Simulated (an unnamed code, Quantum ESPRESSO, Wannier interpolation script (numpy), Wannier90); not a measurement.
# Spin Hall response of ZrAl, part 2 of 2

Aim: the intrinsic spin Hall conductivity of ZrAl and its change with filling.

Quantum ESPRESSO and Wannier90; PBE, plane waves, spinors with spin–orbit coupling; Wannier interpolation.

So far. Step 2 (SCF on spinors): The run, held to time reversal, converged; its Fermi energy lies at 11.08 eV on this program's zero.

## 7. Check of the interpolation

Level of this step: PBE plane-wave DFT on spinors with spin-orbit coupling, PseudoDojo norm-conserving fully relativistic potentials; Wannier interpolation (Wannier90).

Before any sum the model is held against the path.

w.win reads:

```
(the same file with)
geninterp = true
```

Started as:

```
$ OMP_NUM_THREADS=1 postw90.x w > geninterp.out
```

Output:

```text
[excerpt: banners, tables of k-points and intermediate centres left out]
                                    SYSTEM
                                    ------
                              Lattice Vectors (Ang)
                    a_1     1.689339  -5.447835   0.000000
                    a_2     1.689339   5.447835   0.000000
                    a_3     0.000000   0.000000   4.263105
                   Unit Cell Volume:      78.46878  (Ang^3)
                        Reciprocal-Space Vectors (Ang^-1)
                    b_1     1.859658  -0.576668   0.000000
                    b_2     1.859658   0.576668  -0.000000
                    b_3    -0.000000   0.000000   1.473852
 *----------------------------------------------------------------------------*
 |   Site       Fractional Coordinate          Cartesian Coordinate (Ang)     |
 +----------------------------------------------------------------------------+
 | zr   1   0.15932   0.84068   0.75000   |    1.68934   3.71192   3.19733    |
 | zr   2   0.84068   0.15932   0.25000   |    1.68934  -3.71192   1.06578    |
 | al   1   0.42872   0.57128   0.75000   |    1.68934   0.77662   3.19733    |
 | al   2   0.57128   0.42872   0.25000   |    1.68934  -0.77662   1.06578    |
 *----------------------------------------------------------------------------*
 *-------------------------------- POSTW90 -----------------------------------*
 |  Number of Wannier Functions               :                52             |
 |  Number of electrons per state             :                 1             |
 |  Scissor shift applied to conduction bands :             0.000             |
 |  Number of valence bands                   :       not defined             |
 |  Fermi energy (eV)                         :             0.000             |
[... cut ...]
 *----------------------------------------------------------------------------*
 *------------------------Generic Band Interpolation--------------------------*
 |  Compute Properties at given k-points      :                 T             |
 |  Calculate band gradients                  :                 F             |
 |  Write data into a single file             :                 T             |
 *----------------------------------------------------------------------------*
 *---------------------------------- K-MESH ----------------------------------*
 +----------------------------------------------------------------------------+
 |                    Distance to Nearest-Neighbour Shells                    |
 |                    ------------------------------------                    |
 |          Shell             Distance (Ang^-1)          Multiplicity         |
 |          -----             -----------------          ------------         |
 +----------------------------------------------------------------------------+
 | The b-vectors are chosen automatically                                     |
 | The following shells are used:                       1,  2,  3             |
 +----------------------------------------------------------------------------+
 |                        Shell   # Nearest-Neighbours                        |
 |                        -----   --------------------                        |
 |                          1               2                                 |
 |                          2               4                                 |
 |                          3               2                                 |
 +----------------------------------------------------------------------------+
 | Completeness relation is fully satisfied [Eq. (B1), PRB 56, 12847 (1997)]  |
 +----------------------------------------------------------------------------+
 |                  b_k Vectors (Ang^-1) and Weights (Ang^2)                  |
 |                  ----------------------------------------                  |
 |            No.         b_k(x)      b_k(y)      b_k(z)        w_b           |
 |            ---        --------------------------------     --------        |
 +----------------------------------------------------------------------------+
 |                           b_k Directions (Ang^-1)                          |
 |                           -----------------------                          |
 |            No.           x           y           z                         |
 |            ---        --------------------------------                     |
 +----------------------------------------------------------------------------+
 Reading restart information from file w.chk :
 written on   at 23:15:11 ... done
 *---------------------------------------------------------------------------*
 |                      Generic Band Interpolation routines                  |
 *---------------------------------------------------------------------------*
 |                                All done.                                  |
 *---------------------------------------------------------------------------*
 *===========================================================================*
 *===========================================================================*
 All done: postw90 exiting
```

Hardware: 1 MPI rank of Arm Neoverse N1, shared host.

Wannier model against the run's bands. Electronic bands along the path, in eV, zero at the Fermi level; # counts the bands kept:

| point | #11 | #12 | #13 | #14 | #15 | #16 | #17 | #18 |
| --- | --- | --- | --- | --- | --- | --- | --- | --- |
| Γ | 0.08 | 0.08 | 1.17 | 1.17 | 1.46 | 1.46 | 1.87 | 1.87 |
| halfway | -0.16 | -0.16 | 0.91 | 0.91 | 1.43 | 1.43 | 1.94 | 1.94 |
| Y | -0.65 | -0.65 | 0.81 | 0.81 | 1.41 | 1.41 | 1.84 | 1.84 |
| halfway | -0.35 | -0.35 | 0.15 | 0.15 | 0.43 | 0.43 | 1.63 | 1.63 |
| C0 | -0.77 | -0.77 | -0.18 | -0.18 | -0.08 | -0.08 | 0.60 | 0.60 |
| halfway | -0.94 | -0.94 | -0.34 | -0.34 | -0.31 | -0.31 | 1.09 | 1.09 |
| Σ0 | -0.77 | -0.77 | -0.18 | -0.18 | -0.08 | -0.08 | 0.60 | 0.60 |
| halfway | -0.49 | -0.49 | -0.21 | -0.21 | -0.18 | -0.18 | 0.28 | 0.28 |
| Γ | 0.08 | 0.08 | 1.17 | 1.17 | 1.46 | 1.46 | 1.87 | 1.87 |
| halfway | -0.59 | -0.59 | 0.93 | 0.93 | 1.24 | 1.24 | 1.56 | 1.56 |
| Z | -0.93 | -0.93 | 0.74 | 0.74 | 0.74 | 0.74 | 1.79 | 1.79 |

The same for DFT:

| point | #11 | #12 | #13 | #14 | #15 | #16 | #17 | #18 |
| --- | --- | --- | --- | --- | --- | --- | --- | --- |
| Γ | 0.08 | 0.08 | 1.17 | 1.17 | 1.46 | 1.46 | 1.87 | 1.87 |
| Y | -0.65 | -0.65 | 0.81 | 0.81 | 1.41 | 1.41 | 1.84 | 1.84 |
| C0 | -0.78 | -0.78 | -0.14 | -0.14 | -0.05 | -0.05 | 0.62 | 0.62 |
| Σ0 | -0.78 | -0.78 | -0.14 | -0.14 | -0.05 | -0.05 | 0.62 | 0.62 |
| Γ | 0.08 | 0.08 | 1.17 | 1.17 | 1.46 | 1.46 | 1.87 | 1.87 |
| Z | -0.87 | -0.87 | 0.80 | 0.80 | 0.80 | 0.80 | 1.83 | 1.83 |

This step gave:

```yaml
miss_along_the_path_near_the_fermi_energy_r_m_s: 0.0325 eV
miss_along_the_path_near_the_fermi_energy_largest: 0.2039 eV
```

## 8. Berry-phase sums

The spin Berry curvature peaks sharply where spin–orbit coupling splits states near the Fermi energy, so the sum is repeated on finer meshes, and a temperature smooths the occupation step.

A script takes Wannier90's subspace and gauge as they are, with no iterations of its own, and reads the exact spin matrices. Pairs of states closer than 0.02 eV are damped in the spin and orbital sums (the key broadening serves the optics alone). Meshes are rounded to multiples of the Wannier mesh, and the results are averaged over the point group, which imposes its zeros and equalities. 

berry.in reads:

```
seed = w
model = wannier90
reduce_mesh = true
fermi_energy = 11.07542
temperature = 100
threads = 4
electrons = 14
meshes = 16 16 12  32 32 24  48 48 36
outer_window = 2.7 40.3
frozen_window = 2.7 13.08
broadening = 0.1
```

Started as:

```
$ python berry.py berry.in
```

Output:

```text
Wannier interpolation of Berry-phase quantities

 bands 106, functions 52, k-points 48 (4 4 3), neighbours 8
 states in the outer window: 100 to 104; frozen: 18 to 20
 subspace: Omega_I = 59.9415 A^2 [...]; least singular value of the projections 6.33e-02; [...]; share on the trial orbitals 0.9569
 total spread 101.4646 A^2
   n      centre (A)                     spread (A^2)
   1    1.6893    3.7107    3.1973     2.7132
   2    1.6893    3.7107    3.1973     2.7132
   3    1.6893    3.6943    3.1973     2.9323
   4    1.6893    3.6943    3.1973     2.9323
   5    1.6893    3.7204    3.1973     2.9392
   6    1.6893    3.7204    3.1973     2.9392
[...]
sums are averaged over 16 operations of the point group (8 with time reversal)
 Fermi level of the model for 14 electrons at 100 K: 11.0881 eV (+13 meV from the typed one)
 model ready after 15 s

 anomalous Hall conductivity at the Fermi level (S/cm)
   mesh            T = 0: yz          zx          xy    |  T: yz          zx          xy       seconds   points summed
   16   16   12          0.0         0.0         0.0  |         0.0         0.0         0.0      10.9      3072
   32   32   24          0.0         0.0         0.0  |         0.0         0.0         0.0      16.7      5040
   48   48   36          0.0         0.0         0.0  |         0.0         0.0         0.0      46.6     14448
 mesh 16 16 12: spin Hall z:xy x:yz y:zx     -61.1    -112.5     -69.4; orbital    2887.4    3199.0    1831.2; Nernst   0.000   0.000   0.000
 mesh 32 32 24: spin Hall z:xy x:yz y:zx     -63.4    -121.7    -103.6; orbital    2769.9    3054.5    1789.9; Nernst   0.000   0.000   0.000
 mesh 48 48 36: spin Hall z:xy x:yz y:zx     -62.0    -118.1     -94.7; orbital    2836.8    3089.1    1834.5; Nernst   0.000   0.000   0.000
 largest part removed by the averaging on the shifted mesh 16 16 12 (noise of model and mesh): ahc 12, shc 4, ohc 34

 at the Fermi level, T = 100 K: states below 13.994, density of states 2.538 /eV a cell
[...]
plasma energies xx yy zz (eV):    5.883    3.242    3.296
[...]
spin Hall conductivity ((hbar/e) S/cm); rows current, columns field
   x         0.0        0.0        0.0
             0.0        0.0     -118.1
             0.0      117.5        0.0
   y         0.0        0.0       95.5
             0.0        0.0        0.0
           -94.7        0.0        0.0
   z         0.0      -62.0        0.0
            60.3        0.0        0.0
             0.0        0.0        0.0
 orbital (atom-centred) Hall conductivity ((hbar/e) S/cm); rows current, columns field
   x         0.0        0.0        0.0
             0.0        0.0     3089.1
             0.0    -2540.2        0.0
   y         0.0        0.0    -3135.9
             0.0        0.0        0.0
          1834.5        0.0        0.0
   z         0.0     2836.8        0.0
         -2660.3        0.0        0.0
             0.0        0.0        0.0
[...]
done after 90 s
```

Wall time 90 s (4 threads); peak memory 0.57 GiB; 5.7 min of CPU time.

The model follows the run's bands within 1.5 eV of the Fermi energy to 32 meV r.m.s. and 204 meV at worst, inside the 50 and 400 meV that were set as limits.

On the meshes from coarse to fine the spin Hall component z:xy at 100 K reads -61, -63 and -62 (hbar/e) S/cm. The last step changes it by about 2 %, so at the Fermi energy the sum has settled for this model.

T = 100 K, mesh [48, 48, 36]. Spin Hall conductivity against shift of the Fermi energy, zero at the neutral filling; values in (hbar/e) S/cm:

| shift of the Fermi energy (eV) | z:xy | x:yz | y:zx |
| --- | --- | --- | --- |
| -1.50 | 249 | 209 | 234 |
| -1.35 | 196 | 343 | 248 |
| -1.20 | 176 | 85.8 | 49.4 |
| -1.05 | 76.6 | 49.5 | 16.4 |
| -0.95 | 88.7 | 45.7 | 14.6 |
| -0.80 | -230 | 85.7 | -16.4 |
| -0.65 | 41.7 | 47.5 | -178 |
| -0.50 | 92.8 | 6.1 | -69.7 |
| -0.35 | 132 | -36.8 | -14.9 |
| -0.20 | -114 | -109 | -87.4 |
| -0.05 | -32.6 | -102 | -93.2 |
| 0.00 | -62 | -118 | -94.7 |
| 0.05 | -91.5 | -157 | -97.7 |
| 0.20 | -188 | -425 | -198 |
| 0.35 | -217 | -295 | -104 |
| 0.50 | -116 | -246 | -102 |
| 0.65 | -98.4 | -230 | -105 |
| 0.80 | -140 | -236 | -116 |
| 0.95 | -249 | -191 | -247 |
| 1.05 | -360 | -212 | -326 |
| 1.20 | -540 | -254 | -708 |
| 1.35 | -249 | -216 | -442 |
| 1.50 | -101 | -146 | -309 |

Lorentzian half width 0.1 eV; sound only where both levels lie in the frozen window. Interband conductivity against photon energy:

| photon energy (eV) | Re xx (S/cm) | Re yy (S/cm) | Re zz (S/cm) |
| --- | --- | --- | --- |
| 0.000 | 768 | 1077 | 897 |
| 0.200 | 1047 | 1628 | 1161 |
| 0.400 | 1413 | 2001 | 1551 |
| 0.600 | 1967 | 2432 | 2061 |
| 0.800 | 2346 | 3103 | 2386 |
| 1.000 | 2731 | 3160 | 2661 |
| 1.200 | 3318 | 3256 | 2952 |
| 1.400 | 4108 | 3308 | 3539 |
| 1.600 | 3734 | 3155 | 4428 |
| 1.800 | 3550 | 3178 | 5151 |
| 2.000 | 3446 | 3351 | 5466 |
| 2.200 | 3426 | 3674 | 5967 |
| 2.400 | 3689 | 4154 | 6607 |
| 2.600 | 3834 | 4343 | 6788 |
| 2.800 | 4016 | 4507 | 7228 |
| 3.000 | 4178 | 4720 | 7397 |
| 3.200 | 4252 | 4895 | 7194 |
| 3.400 | 4432 | 5297 | 7238 |
| 3.600 | 4603 | 6101 | 8072 |
| 3.800 | 4529 | 6971 | 8650 |
| 4.000 | 4267 | 6806 | 7548 |
| 4.200 | 4284 | 6828 | 6403 |
| 4.400 | 4420 | 7185 | 5478 |
| 4.600 | 4570 | 8124 | 5220 |
| 4.800 | 4696 | 8949 | 5428 |
| 5.000 | 5119 | 8514 | 5727 |
| 5.200 | 5801 | 7274 | 5970 |
| 5.400 | 6684 | 6643 | 5993 |
| 5.600 | 6460 | 6289 | 5872 |
| 5.800 | 7441 | 6375 | 5852 |
| 6.000 | 8701 | 6915 | 5921 |

## 9. Spin Hall conductivity by postw90

postw90 gives one component by its own formula, as a check of size and sign.

w.win reads:

```
(the same file with)
berry = true
berry_task = shc
shc_method = qiao
berry_kmesh = 16 16 12
shc_alpha = 3
shc_beta = 1
shc_gamma = 2
kubo_adpt_smr = false
kubo_smr_fixed_en_width = 0.1
fermi_energy_min = 10.0754
fermi_energy_max = 12.0754
fermi_energy_step = 0.1
```

Started as:

```
$ OMP_NUM_THREADS=1 mpirun -n 4 postw90.x w > shc.out
```

Output:

```text
[excerpt: banners, tables of k-points and intermediate centres left out]
                                    SYSTEM
                                    ------
                              Lattice Vectors (Ang)
                    a_1     1.689339  -5.447835   0.000000
                    a_2     1.689339   5.447835   0.000000
                    a_3     0.000000   0.000000   4.263105
                   Unit Cell Volume:      78.46878  (Ang^3)
                        Reciprocal-Space Vectors (Ang^-1)
                    b_1     1.859658  -0.576668   0.000000
                    b_2     1.859658   0.576668  -0.000000
                    b_3    -0.000000   0.000000   1.473852
 *----------------------------------------------------------------------------*
 |   Site       Fractional Coordinate          Cartesian Coordinate (Ang)     |
 +----------------------------------------------------------------------------+
 | zr   1   0.15932   0.84068   0.75000   |    1.68934   3.71192   3.19733    |
 | zr   2   0.84068   0.15932   0.25000   |    1.68934  -3.71192   1.06578    |
 | al   1   0.42872   0.57128   0.75000   |    1.68934   0.77662   3.19733    |
 | al   2   0.57128   0.42872   0.25000   |    1.68934  -0.77662   1.06578    |
 *----------------------------------------------------------------------------*
 *-------------------------------- POSTW90 -----------------------------------*
 |  Number of Wannier Functions               :                52             |
 |  Number of electrons per state             :                 1             |
 |  Scissor shift applied to conduction bands :             0.000             |
 |  Number of valence bands                   :       not defined             |
 |  Fermi energy     :      21 steps from   10.075 to   12.075 eV             |
[... cut ...]
 +----------------------------------------------------------------------------+
 | Completeness relation is fully satisfied [Eq. (B1), PRB 56, 12847 (1997)]  |
 +----------------------------------------------------------------------------+
 |                  b_k Vectors (Ang^-1) and Weights (Ang^2)                  |
 |                  ----------------------------------------                  |
 |            No.         b_k(x)      b_k(y)      b_k(z)        w_b           |
 |            ---        --------------------------------     --------        |
 +----------------------------------------------------------------------------+
 |                           b_k Directions (Ang^-1)                          |
 |                           -----------------------                          |
 |            No.           x           y           z                         |
 |            ---        --------------------------------                     |
 +----------------------------------------------------------------------------+
 Reading restart information from file w.chk :
 written on   at 23:15:11 ... done
 Reading overlaps from w.mmn in get_AA_R
 Reading spin matrices from w.spn in get_SS_R : Created
 Reading spin matrices from w.spn in get_SHC_R : Created
 Reading overlaps from w.mmn in get_SHC_R
 Properties calculated in module  b e r r y
   * Spin Hall Conductivity
     Qiao's SHC (Phys.Rev.B 98.214402)
     Fermi energy scan
 Calculation started
 Interpolation grid: 16 16 12
 Using fixed smearing
       fixed smearing width    0.100 eV
 Output data files related to Spin Hall conductivity:
   * w-shc-fermiscan.dat
 All done: postw90 exiting
```

T = 0 K, mesh [16, 16, 12]. Spin Hall conductivity, y:zx against shift of the Fermi energy, zero at the Fermi energy typed for the model:

| shift of the Fermi energy (eV) | spin Hall conductivity, y:zx ((hbar/e) S/cm) |
| --- | --- |
| -1.000 | 4.8 |
| -0.900 | -0.9 |
| -0.800 | -19.2 |
| -0.700 | -48.4 |
| -0.600 | -57.5 |
| -0.500 | -47.7 |
| -0.400 | -7.5 |
| -0.300 | 1.4 |
| -0.200 | -35 |
| -0.100 | -35.3 |
| 0.000 | -89.5 |
| 0.100 | -103 |
| 0.200 | -280 |
| 0.300 | -64.7 |
| 0.400 | -59.7 |
| 0.500 | -145 |
| 0.600 | -75.6 |
| 0.700 | -84.9 |
| 0.800 | -90 |
| 0.900 | -102 |
| 1.000 | -242 |

The scan is centred on the Fermi energy typed for the model. At zero temperature and on this coarse mesh it is a rough check: at zero shift it gives -89.5, and the dense sum at 100 K gave -94.7 for this component. The two also damp close pairs of states differently (0.1 and 0.02 eV), which matters where spin–orbit splittings are that small.

## 10. A check by hand

The volume an atom is 19.62 Å³, and its cube root, d = 2.70 Å, serves as a length scale. One conductance quantum over that length gives (e²/h)/d = 3.874×10⁻⁵ S / 2.70×10⁻⁸ cm = 1435 S/cm. The computed -62 (ħ/e) × S/cm is -0.04 of that. For a sample with a resistivity of 50 μΩ cm (σ = 2×10⁴ S/cm, a value assumed for the example) the spin Hall angle, θ = (2e/ħ) σ_s/σ, would be 2 × -62/20000 = -0.62 %; authors who leave out the factor 2 quote half of that.

## 11. What came out

```
spin Hall conductivity z:xy (spin:current,field) at 100 K : -62 (hbar/e) S/cm
Wannier functions                                         : 52, miss along the path 32 meV r.m.s. near the Fermi energy
```

In words: The spin Hall conductivity z:xy is -62 (hbar/e) S/cm, a small value. Only the intrinsic part is computed; wherever there are carriers, scattering adds side-jump and skew parts of either sign. The cell comes from a database of computed structures and need not be a phase that has been made.

[Logs and program files are shortened in this print: banners, set-up blocks, solver, clock and traceback lines can be left out without a mark of their own.]

[Logs are printed without paths, hosts, clocks, repeated set-up lines and the standing remarks that a program may print on its own settings, such as how far it seeks lower states.]

[Hosts, paths, dates, database ids (printed as entryN), source tags and the programs' standing remarks are cut or masked in the printed files.]

[Where a cell is said to come from a database of computed structures, the database is the Materials Project.]

[Lattice constants of own cells that a recipe calls measured were typed without a cited source.]

[This study's Quantum ESPRESSO runs used version 7.5.]
